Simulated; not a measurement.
# V_Cs (+1) in a 54-atom cell of CsBr (Pm-3m), part 2 of 2

Wanted: the geometry of V_Cs at charge +1 in CsBr (Pm-3m), and the states that it brings. We take a cell of 54 host atoms with 1 Cs taken out.

Plane-wave PAW DFT, PBEsol; relaxation and single points of a defect supercell at fixed charge in a uniform background.

So far: Starting point; Relaxing the atoms, PBEsol.

## Step 2: Relaxing the atoms, PBEsol (continued)

Level of this step: plane-wave PAW DFT, PBEsol; relaxation of all atoms of a defect supercell at fixed charge in a uniform background; PAW set soft_1.

Relaxation path:

```
step  energy less that of the first step (eV)  largest force component (eV/Å)
   1                                   0.0000                          0.1862
   2                                  -0.1258                          0.1198
   3                                  -0.2178                          0.0198
   4                                  -0.2178                          0.0199
   5                                  -0.2203                          0.0036
```

The atoms that moved most (Å, from the sites as typed, ahead of the random displacement, the mean shift of all atoms taken out):

```
atom      dx      dy      dz  length
Cs17  -0.188   0.000  -0.001   0.188
Cs51   0.000  -0.001   0.188   0.188
Cs49   0.000   0.000  -0.188   0.188
Cs41  -0.001  -0.187   0.000   0.187
Cs47   0.001   0.187   0.000   0.187
Cs35   0.187   0.001   0.000   0.187
Br30  -0.088  -0.088   0.081   0.149
Br36  -0.082   0.087   0.088   0.148
```

The largest force component ends at 0.0036 eV/Å, within the tolerance of 0.02 eV/Å. The energy fell by 0.22 eV, counted from the randomly displaced start.

Neighbours of the ideal centre at the end:

| atom | distance (Å) |
| --- | --- |
| Br53 | 3.808 |
| Br36 | 3.815 |
| Br28 | 3.817 |
| Br34 | 3.819 |
| Br52 | 3.821 |
| Br30 | 3.823 |
| Br48 | 3.825 |
| Br46 | 3.830 |

## Step 3: Single point on the relaxed structure

Defect states can disperse in a cell of this size, so the energy is taken again at a 2×2×2 shifted mesh, on the relaxed structure. This run also reports how far each state near the gap is spread, and the spin density at the nuclei.

The sampling is now a 2×2×2 shifted mesh.

Input file qp1_M2.point/input.yaml:

```yaml
crystal:
  checkpoint: "../qp1_M2.relax_smeared.run"
  host: checkpoint
total_charge: 1
basis:
  ecutwfc: 420
  xc_grid: 2
hamiltonian:
  xc: pbesol
  pseudopotentials: { kind: paw, paw: { folder: soft_1 }, xc_functional: pbe }
kpoints:
  mp_grid: { grid: [2, 2, 2], shift: [0.5, 0.5, 0.5] }
magnetization:
  spin_polarized: true
  initial_magnetization: 2
  spin_locking: { lock_magnetization: hard }
scf:
  occupations: { method: fermi_dirac, width: 0.01 }
  max_iter: 100
output:
  forces: true
  eigenvalues: true
  charged_corrections:
    epsilon: 2.98
    static_epsilon: 12.13
    defect_position: [0.666667, 0.666667, 0.666667]
  eigenstates: { localisation: true }
  populations: true
  efg: {}
checkpoint:
  read: "../qp1_M2.relax_smeared.run"
  write: "../qp1_M2.point.run"
  compress: false
  write_wavefunctions: false
  write_every: 100000
```

Run with:

```sh
> dft run input.yaml --threads 4 --pin off --max-ram 15073MiB --backend cpu --events-out ev --progress --plain --runs-dir out
```

Numbers of over 12 decimals in the logs are rounded to 6 here.

Log:

```text
[...]
crystal.checkpoint: the structure is that of <dir>, a `relax` run, at its step 5: its result, under pbesol at a charge of 1 e; 53 atoms read, 0 with a starting moment; crystal.structure_sha256 for this input is
Cs: output.efg is read without spin–orbit coupling, which moves field gradients at and beside such atoms by some per cent and up to a factor of two; PAW files take it under magnetization.noncollinear and magnetization.spin_orbit
[...]
Crystal: 53 atoms, lattice volume = 2061.928 Å³
Basis set: ecut = 420 eV, 40339 PW (Γ), exchange–correlation on 180×180×180 points (8 copies of the dense FFT grid, shifted against one another)
Bands: 265, of which v1, the nominal top of the filled ones, is band 211 counted from 1 (210 counted from 0)
Symmetry: 1 space group operations
[...]
k-points: 4 of 8 (time reversal used)
[...]
Stability of the state it starts from, as read at its close in the collinear treatment: not read negative (Ritz values of 1 − χ₀K, real part plus size of imaginary part, from 1.0 to 1.1, by its mixing steps under no symmetry); [...]
Starting moments: Σ|m| = 2 μB on 53 of 53 sites; this step starts from the density that it was given
[...]
iter 1 solved again at ethr=2.93e-6 eV; its pass at ethr=3.10e-3 eV (dr2=1.24e-2 eV) is discarded
[...]
SCF iter  11: F=-219213.828892 eV  HF=-219213.828892 eV  |F-HF|=1.92e-9  |Δ(HF+E_count)|=   3.73e-9  Δρ=1.18e-7 (↑8.98e-8 ↓1.18e-7)  dr2=4.44e-9  dr2_m=3.11e-11  M=2.000 μB ∫|m|=2.031 μB  ethr=1.53e-11  ⟨swp⟩=2.0  Hψ=3633  notcnv=0
SCF 1 converged in 11 iterations: F = -219213.828892 eV  dr2 = 4.44e-9
[...]
SCF converged after 11 iterations
[...]
Magnetization: 2.0000 μB (212.0000 up, 210.0000 down)
Absolute magnetization: 2.0212 μB (∫|ρ↑−ρ↓|, with the PAW one-centre terms)
[...]
Per-site moments (μB) at R_I (Å): [(0.00185756, 1.469936), (0.036993, 1.503284), (0.00189009, 1.466828), [... 50 left out ...]
Free energy (F): -219213.828892 eV
[...]
Internal energy: -219213.806344 eV  (E = F + TS)
E sigma→0 (E₀):  -219213.817618 eV
Entropy (-TS):   -0.022549 eV (-0.425 meV/atom)
Fermi energy:    2.918438 (↑ 5.454151, ↓ 2.917957) eV
[...]
--- Forces (eV/Å), atoms counted from 1 ---
  atom   1  Cs     0.00007288     0.00088653    -0.00028701
  atom   2  Br    -0.00178029    -0.00109335    -0.00012476
  [... 25 atoms left out ...]
  atom  28  Br    -0.00112375    -0.00027931    -0.00187041
  [... 1 atom left out ...]
  atom  30  Br     0.00730890     0.00722614     0.00120653
  [... 3 atoms left out ...]
  atom  34  Br     0.00618855     0.00141029     0.00675074
  [... 1 atom left out ...]
  atom  36  Br    -0.00010324    -0.00596996    -0.00672784
  [... 4 atoms left out ...]
  atom  41  Cs    -0.00105130     0.00172758    -0.00103025
  [... 4 atoms left out ...]
  atom  46  Br     0.00232898     0.00660178     0.00656898
  [... 1 atom left out ...]
  atom  48  Br    -0.00567712    -0.00038119    -0.00610705
  atom  49  Cs    -0.00154367    -0.00173793     0.00173058
  [... 2 atoms left out ...]
  atom  52  Br    -0.00603813    -0.00609555    -0.00222396
  atom  53  Br     0.00179224     0.00106649     0.00188385
  max |Σ_I F_I| component: 3.47e-6 eV/Å
--- PAW observables at the nuclei: V_zz in 10²¹ V/m², potentials from the cell's mean, atoms counted from 1 ---
  [... 54 lines on atoms farther from the defect left out ...]
  atom  28  Br V_zz =    -0.164761   η = 0.0508   by run symmetry: allowed
            electrostatic potential = -4907.721966 V   contact ρ = 300928.913974 e/Å³   contact ρ_s (e/Å³): all electrons -0.040469, valence -0.056019
  [... 2 lines on atoms farther from the defect left out ...]
  atom  30  Br V_zz =    -0.294762   η = 0.4040   by run symmetry: allowed
[...]
atom  34  Br V_zz =    -0.297026   η = 0.3992   by run symmetry: allowed
[...]
atom  36  Br V_zz =    -0.307595   η = 0.3720   by run symmetry: allowed
[...]
atom  41  Cs V_zz =    -1.923870   η = 0.0173   by run symmetry: allowed
[...]
atom  46  Br V_zz =    -0.307346   η = 0.3797   by run symmetry: allowed
[...]
atom  48  Br V_zz =    -0.306743   η = 0.3647   by run symmetry: allowed
[...]
atom  49  Cs V_zz =    -1.923356   η = 0.0146   by run symmetry: allowed
[...]
atom  52  Br V_zz =    -0.300468   η = 0.3671   by run symmetry: allowed
[...]
atom  53  Br V_zz =    -0.177935   η = 0.0472   by run symmetry: allowed
[...]
--- Charged-cell corrections in eV (Makov–Payne, q = +1.000 e, ε = 2.980 of the electrons, 12.130 with the ions) ---
[...]
E_corr1          = +0.538583  (monopole, q²α_M/2εL)
  F Makov-Payne    = n/a  (the rows are of the electrons' constant alone; dft place-levels tells what screens the charge)
[...]
--- Band table (eV; the first three rows and the last of 8) ---
[...]
[... further k-points left out ...]
--- Löwdin populations: 53 sites ---
  site symbol       q [e]    m [muB]
     0     Cs      8.2430     0.0007
     1     Br      7.6364     0.0400
  [... 25 atoms left out ...]
    27     Br      7.6026     0.0966
  [... 1 atom left out ...]
    29     Br      7.6022     0.0972
  [... 3 atoms left out ...]
    33     Br      7.6024     0.0969
  [... 1 atom left out ...]
    35     Br      7.6025     0.0968
  [... 4 atoms left out ...]
    40     Cs      8.2365     0.0005
  [... 4 atoms left out ...]
    45     Br      7.6026     0.0966
  [... 1 atom left out ...]
    47     Br      7.6025     0.0967
    48     Cs      8.2365     0.0005
  [... 2 atoms left out ...]
    51     Br      7.6024     0.0969
    52     Br      7.6028     0.0964
  spilling = 0.005092 (of n_electrons = 422.000000)
```

Wall time 7.9 min (4 threads of Arm Neoverse V1, shared host); peak memory 9.8 GiB.

Under PBEsol at a 2×2×2 shifted mesh the largest force component on this structure is 0.01 eV/Å.

States next to the filling edge at the first k-point, on the run's own zero (eigenstates.tsv). The participation number counts the atoms that a state is spread over, of 53; bands count from 0.

```csv
spin,band,energy (eV),occupation,participation,largest share on,share
down,204,2.865,0.99,21.6,Br18,0.07
down,205,2.865,0.99,21.6,Br22,0.08
down,206,2.881,0.97,12.9,Br53,0.15
down,207,2.888,0.95,17.7,Br36,0.09
down,208,2.888,0.95,17.6,Br30,0.10
down,209,2.909,0.71,21.3,Br30,0.07
down,210,2.931,0.21,28.5,Br44,0.05
down,211,2.931,0.21,28.5,Br40,0.05
down,212,8.034,0.00,52.9,Cs17,0.02
down,213,8.189,0.00,43.2,Cs1,0.03
down,214,8.189,0.00,43.2,Cs1,0.03
up,206,2.814,1.00,19.2,Br53,0.08
up,207,2.827,1.00,19.7,Br32,0.08
up,208,2.827,1.00,19.7,Br16,0.08
up,209,2.845,1.00,28.0,Br52,0.04
up,210,2.877,1.00,29.9,Br16,0.04
up,211,2.877,1.00,29.9,Br40,0.04
up,212,8.024,0.00,52.9,Cs17,0.02
up,213,8.184,0.00,43.3,Cs1,0.03
up,214,8.184,0.00,43.3,Cs1,0.03
up,215,8.480,0.00,39.4,Cs15,0.04
up,216,8.495,0.00,40.4,Cs23,0.04
```

Löwdin populations of the atoms near the centre, and their excess over far atoms of the same element, which can also hold differences between inequivalent host sites (the log counts sites from 0):

| atom | distance from the centre (Å) | electrons | excess |
| --- | --- | --- | --- |
| Br53 | 3.81 | 7.603 | -0.017 |
| Br36 | 3.81 | 7.602 | -0.017 |
| Br28 | 3.82 | 7.603 | -0.017 |
| Br34 | 3.82 | 7.602 | -0.017 |
| Br52 | 3.82 | 7.602 | -0.017 |
| Br30 | 3.82 | 7.602 | -0.017 |
| Br48 | 3.83 | 7.603 | -0.017 |
| Br46 | 3.83 | 7.603 | -0.017 |

The largest moments in the atoms' spheres: Br30 0.09, Br52 0.09, Br34 0.09, Br36 0.09, Br48 0.09, Br28 0.09 μB.

Isotropic hyperfine couplings from the contact spin densities (Fermi contact term with core polarisation, no dipolar part), the largest:

```csv
atom,isotope,distance from the centre (Å),contact spin density (e/Å³),A (MHz)
Br30,79Br,3.82,-0.0405,-3.4
Br28,79Br,3.82,-0.0405,-3.4
Br52,79Br,3.82,-0.0404,-3.4
Br53,79Br,3.81,-0.0404,-3.4
Br34,79Br,3.82,-0.0404,-3.4
Br36,79Br,3.81,-0.0403,-3.4
Br48,79Br,3.83,-0.0403,-3.4
Br46,79Br,3.83,-0.0403,-3.4
Br24,79Br,7.02,-0.0338,-2.8
Br40,79Br,7.03,-0.0338,-2.8
```

From the caveats of place-levels on the PBEsol run of this state at a 2×2×2 shifted mesh, each cut to its opening words:

- charge +1 (2 μB): it parts from the run at its places by a charge that spreads by about 5 Å along one vector (2.2 Å or more is wide), by its potential at epsilon 2.98, taken for [...]
- charge +1 (2 μB): a band-filling correction moves a carrier to the host's band edge, which changes its energy by -0.104 eV

## Step 4: Summary of results

```json
{
  "charge": "+1",
  "total moment": "2.00 μB, locked in the input",
  "energy gained in the first finished relaxation of this state as set up": "0.22 eV, from the randomly displaced start",
  "largest displacement from the ideal sites": "0.19 Å",
  "atoms nearest to the centre": "Br 3.81, Br 3.81, Br 3.82, Br 3.82, Br 3.82, Br 3.82, Br 3.83, Br 3.83 Å",
  "states at the filling edge": "filled in part",
  "largest moment in an atom's sphere": "0.09 μB on Br30; 7 others come within a tenth of that"
}
```

At charge +1 the cell relaxes by 0.22 eV from its start (a figure that depends in part on that start) in its first finished relaxation; after the last one (PBEsol) atoms stand up to 0.19 Å from the ideal sites. place-levels (PBEsol) holds charge +1 at 2 μB (lowest) and 0 μB (0.00 eV over the lowest), and puts (+1/0) at 0.00 eV (with band filling) above the valence top, with a gap of 4.45 eV. The energy fell by 0.220 eV from the randomly displaced start; against the sites as typed, Cs17 ends farthest off, by 0.19 Å, once the mean shift is taken out. Against a neutral run at the same places, place-levels reads the difference in charge as wide (5.00 Å where it is widest against the cell, wide from 2.20 Å); the carrier so read can be that of either run. Under PBEsol at a 2×2×2 shifted mesh, some levels at the filling edge are filled in part, under a smearing of 0.01 eV. Under PBEsol at a 2×2×2 shifted mesh, the place-levels run that reads this state adds a band-filling term of -0.10 eV, which it does where it finds carriers beyond a band edge of the host. Under PBEsol the spin or a carrier reads as spread out; as far as it is, those hyperfine couplings shrink as the cell grows and aren't those of a centre alone. Fixed occupations did not converge here, and a width of 0.01 eV did. Limits: PBEsol makes the gap too small and tends to spread out bound carriers; spin–orbit coupling, which can matter with heavy atoms, is left out.

[Logs are printed without paths, hosts, clocks, repeated set-up lines and the standing remarks that a program may print on its own settings, such as how far it seeks lower states.]

[Hosts, paths, dates, database ids (printed as entryN), source tags and the programs' standing remarks are cut or masked in the printed files.]

[A defect's name tells the site on which it was built; relaxed atoms can leave that site.]

[For some hosts the program warned that the k-mesh of the response run may be too coarse for force constants and the static dielectric constant; such warnings are not shown here.]
